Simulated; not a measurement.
# V_Sr-V_O (−1) in a 54-atom cell of SrO (Fm-3m), part 2 of 2

How does the lattice of SrO (Fm-3m) respond to V_Sr-V_O at charge −1, and which states lie at the filling edge? The model is a cell of 54 host atoms with 1 Sr and 1 O taken out.

Plane-wave PAW DFT, r2SCAN; relaxation and single points of a defect supercell at fixed charge in a uniform background.

So far: The starting structure; Relaxation, r2SCAN.

## Step 3: Single point

Level of this step: plane-wave PAW DFT, r2SCAN; single point of a charged defect supercell on the structure relaxed with r2SCAN; PAW set soft_1.

Defect states can disperse in a cell of this size, so the energy is taken again at a 2×2×2 shifted mesh, on the relaxed structure. This run also reports how far each state near the gap is spread, and the spin density at the nuclei.

The sampling is now a 2×2×2 shifted mesh.

The input, qm1_M1.point/input.yaml:

```yaml
crystal:
  checkpoint: "../qm1_M1.relax.run"
  host: checkpoint
total_charge: -1
basis:
  ecutwfc: 500
  xc_grid: 2
hamiltonian:
  xc: r2scan
  pseudopotentials: { kind: paw, paw: { folder: soft_1 } }
kpoints:
  mp_grid: { grid: [2, 2, 2], shift: [0.5, 0.5, 0.5] }
magnetization:
  spin_polarized: true
  initial_magnetization: 1
  spin_locking: { lock_magnetization: hard }
scf:
  occupations: { method: fermi_dirac, width: 0.01 }
  max_iter: 80
output:
  forces: true
  eigenvalues: true
  charged_corrections:
    epsilon: 3.86
    static_epsilon: 21.43
    defect_position: [0.416667, 0.583333, 0.583333]
  eigenstates: { localisation: true }
  populations: true
  efg: {}
checkpoint:
  read: "../qm1_M1.relax.run"
  write: "../qm1_M1.point.run"
  compress: false
  write_wavefunctions: false
  write_every: 100000
```

Launch:

```
> dft run input.yaml --threads 4 --pin off --max-ram 15073MiB --backend cpu --events-out ev --progress --plain --runs-dir out
```

Numbers of over 12 decimals in the logs are rounded to 6 here.

Output:

```text
[...]
crystal.checkpoint: the structure is that of <dir>, a `relax` run, at its step 4: its result, under r2scan at a charge of -1 e; 52 atoms read, 0 with a starting moment; crystal.structure_sha256 for this input is
Sr: output.efg is read without spin–orbit coupling, which moves field gradients at and beside such atoms by some per cent and up to a factor of two; PAW files take it under magnetization.noncollinear and magnetization.spin_orbit
[...]
Crystal: 52 atoms, lattice volume = 927.516 Å³
Basis set: ecut = 500 eV, 23505 PW (Γ), exchange–correlation on 160×160×160 points (8 copies of the dense FFT grid, shifted against one another)
Bands: 261, of which v1, the nominal top of the filled ones, is band 209 counted from 1 (208 counted from 0)
Symmetry: 1 space group operations
[...]
k-points: 4 of 8 (time reversal used)
[...]
Stability of the state it starts from, as read at its close in the collinear treatment: not read, because the mixer in use, unlike msr1, does not test its closes by its own steps (another_mixer); its run was given moments
Starting moments: Σ|m| = 1 μB on 52 of 52 sites; this step starts from the density that it was given
[...]
SCF iter   1: F=—  HF=-107291.196133 eV  |F-HF|=—  |Δ(HF+E_count)|=         —  Δρ=2.51e-4 (↑2.47e-4 ↓2.51e-4)  dr2=2.47e-3  dr2_τ=2.99e-5  dr2_m=3.79e-5  M=1.000 μB ∫|m|=1.035 μB  β_m=1.20  ethr=3.47e-7  ⟨swp⟩=11.5  Hψ=20430  notcnv=0  defer=25
eigensolver tolerance schedule calibrated: the retry pair's looser diagonalisation under-reported the residual by θ = 0.41 (0.10/decade); [...]
[...]
SCF iter   2: F=—  HF=-107291.195855 eV  |F-HF|=—  |Δ(HF+E_count)|=   2.79e-4  Δρ=1.06e-4 (↑1.03e-4 ↓1.06e-4)  dr2=5.15e-4  dr2_τ=7.93e-6  dr2_m=9.27e-7  M=1.000 μB ∫|m|=1.036 μB  β_m=1.20  ethr=3.47e-7  ⟨swp⟩=2.9  Hψ=3316  notcnv=0  defer=92  κ⁻¹=1.0e0(r=1)
[...]
SCF iter   8: F=-107291.197338 eV  HF=-107291.197338 eV  |F-HF|=1.20e-8  |Δ(HF+E_count)|=   9.76e-9  Δρ=1.12e-6 (↑1.10e-6 ↓1.12e-6)  dr2=3.46e-8  dr2_τ=4.39e-10  dr2_m=4.05e-10  M=1.000 μB ∫|m|=1.037 μB  ethr=1.80e-11  ⟨swp⟩=4.1  Hψ=6173  notcnv=0
SCF 1 converged in 8 iterations: F = -107291.197338 eV  dr2 = 3.46e-8
[...]
this state was not tested for a lower state beside it, because the mixer in use, unlike msr1, does not test its closes by its own steps (another_mixer; see scf.mixing.algorithm and scf.lower_state_search)
SCF converged after 8 iterations
Magnetization: 1.0000 μB (209.0000 up, 208.0000 down)
Absolute magnetization: 1.0352 μB (∫|ρ↑−ρ↓|, with the PAW one-centre terms)
[...]
Per-site moments (μB) at R_I (Å): [(0.000141125, 1.059391), (0.00743103, 1.012935), (-8.443971690957445e-5, 1.062454), [... 49 left out ...]
Free energy (F): -107291.197338 eV
[...]
Internal energy: -107291.197338 eV  (E = F + TS)
E sigma→0 (E₀):  -107291.197338 eV
Fermi energy:    9.966589 (↑ 10.198714, ↓ 8.957292) eV
[...]
--- Forces (eV/Å), atoms counted from 1 ---
  atom   1  Sr     0.00349557     0.00393960     0.00469312
  atom   2  O      0.02291159     0.00816293     0.00859528
  [... 6 atoms left out ...]
  atom   9  Sr     0.00629354    -0.00104800    -0.00107716
  [... 1 atom left out ...]
  atom  11  Sr     0.00436675     0.00616215     0.02779271
  [... 3 atoms left out ...]
  atom  15  Sr     0.00548698     0.02656762     0.00667606
  [... 12 atoms left out ...]
  atom  28  Sr    -0.00931928    -0.02925185    -0.00610109
  atom  29  O     -0.00241926     0.00177881     0.00198330
  atom  30  Sr     0.00308704     0.00133161     0.00051141
  [... 1 atom left out ...]
  atom  32  Sr    -0.00869811    -0.00684127    -0.02903261
  atom  33  O     -0.00210822     0.00146447     0.00225534
  [... 12 atoms left out ...]
  atom  46  O      0.00559765     0.00470443    -0.00206327
  [... 3 atoms left out ...]
  atom  50  O      0.00562376    -0.00206426     0.00442186
  [... 2 atoms left out ...]
  max |Σ_I F_I| component: 1.09e-2 eV/Å
--- PAW observables at the nuclei: V_zz in 10²¹ V/m², potentials from the cell's mean, atoms counted from 1 ---
  [... 16 lines on atoms farther from the defect left out ...]
  atom   9  Sr V_zz =    -2.763933   η = 0.2374   by run symmetry: allowed
            electrostatic potential = -5510.754875 V   contact ρ = 414135.765638 e/Å³   contact ρ_s (e/Å³): all electrons +0.010813, valence +0.010801
  [... 2 lines on atoms farther from the defect left out ...]
  atom  11  Sr V_zz =    +6.643828   η = 0.4478   by run symmetry: allowed
[...]
atom  15  Sr V_zz =    +6.643657   η = 0.4473   by run symmetry: allowed
[...]
atom  28  Sr V_zz =    +6.612648   η = 0.4405   by run symmetry: allowed
[...]
atom  29  O  V_zz =    -0.751255   η = 0.0205   by run symmetry: allowed
[...]
atom  30  Sr V_zz =    -2.747917   η = 0.2361   by run symmetry: allowed
[...]
atom  32  Sr V_zz =    +6.609898   η = 0.4388   by run symmetry: allowed
[...]
atom  33  O  V_zz =    -0.749767   η = 0.0242   by run symmetry: allowed
[...]
atom  46  O  V_zz =    -0.746906   η = 0.0358   by run symmetry: allowed
[...]
atom  50  O  V_zz =    -0.746858   η = 0.0340   by run symmetry: allowed
[...]
--- Charged-cell corrections in eV (Makov–Payne, q = -1.000 e, ε = 3.860 of the electrons, 21.430 with the ions) ---
[...]
E_corr1          = +0.552417  (monopole, q²α_M/2εL)
  F Makov-Payne    = n/a  (the rows are of the electrons' constant alone; dft place-levels tells what screens the charge)
[...]
--- Band table (eV; the first three rows and the last of 8) ---
[...]
[... further k-points left out ...]
--- Löwdin populations: 52 sites ---
  site symbol       q [e]    m [muB]
     0     Sr      8.3341     0.0010
     1      O      7.3906     0.0088
  [... 6 atoms left out ...]
     8     Sr      8.3301     0.0014
  [... 1 atom left out ...]
    10     Sr      8.4030     0.1021
  [... 3 atoms left out ...]
    14     Sr      8.4030     0.1021
  [... 12 atoms left out ...]
    27     Sr      8.4030     0.1020
    28      O      7.3895     0.0048
    29     Sr      8.3301     0.0013
  [... 1 atom left out ...]
    31     Sr      8.4030     0.1020
    32      O      7.3895     0.0048
  [... 12 atoms left out ...]
    45      O      7.3894     0.0048
  [... 3 atoms left out ...]
    49      O      7.3894     0.0048
  [... 2 atoms left out ...]
  spilling = 0.019231 (of n_electrons = 417.000000)
```

It took 4.3 min on 4 threads of Arm Neoverse V2, shared host; peak memory 6.2 GiB; 16 min of CPU time.

Under r2SCAN at a 2×2×2 shifted mesh the largest force component on this structure is 0.04 eV/Å.

States next to the filling edge at the first k-point, on the run's own zero (eigenstates.tsv). The participation number counts the atoms that a state is spread over, of 52; bands count from 0.

```
spin  band  energy (eV)  occupation  participation  largest share on  share
down   202        6.918        1.00           12.8               O46   0.14
down   203        6.935        1.00           18.3               O29   0.11
down   204        6.989        1.00           10.4               O44   0.23
down   205        7.005        1.00           10.3               O20   0.14
down   206        7.084        1.00           10.5               O44   0.17
down   207        7.206        1.00            7.6               O46   0.17
down   208       10.703        0.00           10.1              Sr17   0.14
down   209       11.383        0.00           43.1               Sr1   0.04
down   210       11.411        0.00           46.0              Sr23   0.03
down   211       11.433        0.00           45.4              Sr45   0.03
down   212       11.910        0.00           41.8              Sr17   0.06
  up   203        6.929        1.00           18.7               O33   0.11
  up   204        6.983        1.00            9.9               O44   0.25
  up   205        7.002        1.00           10.3               O20   0.14
  up   206        7.075        1.00           10.9               O44   0.16
  up   207        7.198        1.00            7.6               O46   0.17
  up   208        9.170        1.00            7.7              Sr17   0.18
  up   209       11.373        0.00           41.4              Sr45   0.04
  up   210       11.399        0.00           46.3              Sr51   0.03
  up   211       11.400        0.00           44.7              Sr17   0.04
  up   212       11.848        0.00           40.3              Sr17   0.06
  up   213       11.859        0.00           35.7              Sr17   0.09
```

Under r2SCAN at the first k-point of a 2×2×2 shifted mesh, the highest filled state is spin up, spread over 8 of 52 atoms, and the lowest empty one, 1.53 eV above it, is spin down, spread over 10 of 52 atoms.

Löwdin populations of the atoms near the centre, and their excess over far atoms of the same element, which can also hold differences between inequivalent host sites (the log counts sites from 0):

```
atom  distance from the centre (Å)  electrons  excess
Sr15                          2.95      8.403   0.068
Sr32                          2.95      8.403   0.068
Sr11                          2.96      8.403   0.068
Sr28                          2.96      8.403   0.068
 O33                          3.07      7.390   0.010
 O50                          3.07      7.389   0.009
 O29                          3.08      7.390   0.010
 O46                          3.08      7.389   0.009
```

The atoms' spheres hold 0.18 of the 1 μB, none over 0.03 μB.

Contact couplings A = (2/3) μ0 ge μB gN μN ρs / (2S h), for each element's most abundant magnetic isotope:

```
atom  isotope  distance from the centre (Å)  contact spin density (e/Å³)  A (MHz)
Sr17     87Sr                          3.95                         2.21    -63.6
Sr15     87Sr                          2.95                         1.71    -49.3
Sr11     87Sr                          2.96                         1.71    -49.3
Sr32     87Sr                          2.95                         1.71    -49.3
Sr28     87Sr                          2.96                         1.71    -49.3
  O2      17O                          6.40                       0.0710     -6.4
 O38      17O                          5.31                       0.0541     -4.9
 O42      17O                          5.32                       0.0541     -4.9
  O8      17O                          5.32                       0.0540     -4.9
  O4      17O                          5.31                       0.0539     -4.8
```

From the caveats of place-levels on the r2SCAN run of this state at a 2×2×2 shifted mesh, each cut to its opening words:

- charge −1 (1 μB): its alignment with the host at atomic sites is doubtful: the cell is too small to show whether the defect's potential has decayed: take a larger one
- charge −1 (1 μB): the far atoms show a dipole or second moment of the defect's charge, for which the correction takes or leaves out 2.494 eV: further moments aren't read, and [...]
- charge −1 (1 μB): flagged: stability check not made

## Step 4: Results

```
charge                                                                 : −1
total moment                                                           : 1.00 μB, locked in the input
energy gained in the first finished relaxation of this state as set up : 2.53 eV, from the randomly displaced start
largest displacement from the ideal sites                              : 0.22 Å
atoms nearest to the centre                                            : Sr 2.95, Sr 2.95, Sr 2.96, Sr 2.96, O 3.07, O 3.07, O 3.08, O 3.08 Å
correction by place-levels, image charge and alignment (r2SCAN)        : 0.56 eV
highest filled state at the first k-point                              : spin up, spread over 8 of 52 atoms
lowest empty state at the first k-point                                : 1.53 eV above it, spin down, spread over 10 of 52 atoms
largest contact hyperfine coupling                                     : -64 MHz (87Sr, Sr17)
```

At charge −1 the cell relaxes by 2.53 eV from its start (a figure that depends in part on that start) in its first finished relaxation; after the last one (r2SCAN) atoms stand up to 0.22 Å from the ideal sites; at the first k-point the highest filled state is spread over 8 of 52 atoms and the lowest empty one lies 1.53 eV above it. place-levels (r2SCAN) holds charge −1 at 1 μB, and puts (0/−1) at 2.31 eV above the valence top, with a gap of 3.80 eV. The energy fell by 2.530 eV from the randomly displaced start; against the sites as typed, O33 ends farthest off, by 0.22 Å, once the mean shift is taken out. Against a neutral run at the same places, place-levels reads the difference in charge as narrow (0.63 Å where it is widest against the cell, wide from 1.55 Å); the carrier so read can be that of either run. What this leaves open: r2SCAN makes the gap too small and tends to spread out bound carriers.

[Logs are printed without paths, hosts, clocks, repeated set-up lines and the standing remarks that a program may print on its own settings, such as how far it seeks lower states.]

[Hosts, paths, dates, database ids (printed as entryN), source tags and the programs' standing remarks are cut or masked in the printed files.]

[A defect's name tells the site on which it was built; relaxed atoms can leave that site.]

[For some hosts the program warned that the k-mesh of the response run may be too coarse for force constants and the static dielectric constant; such warnings are not shown here.]
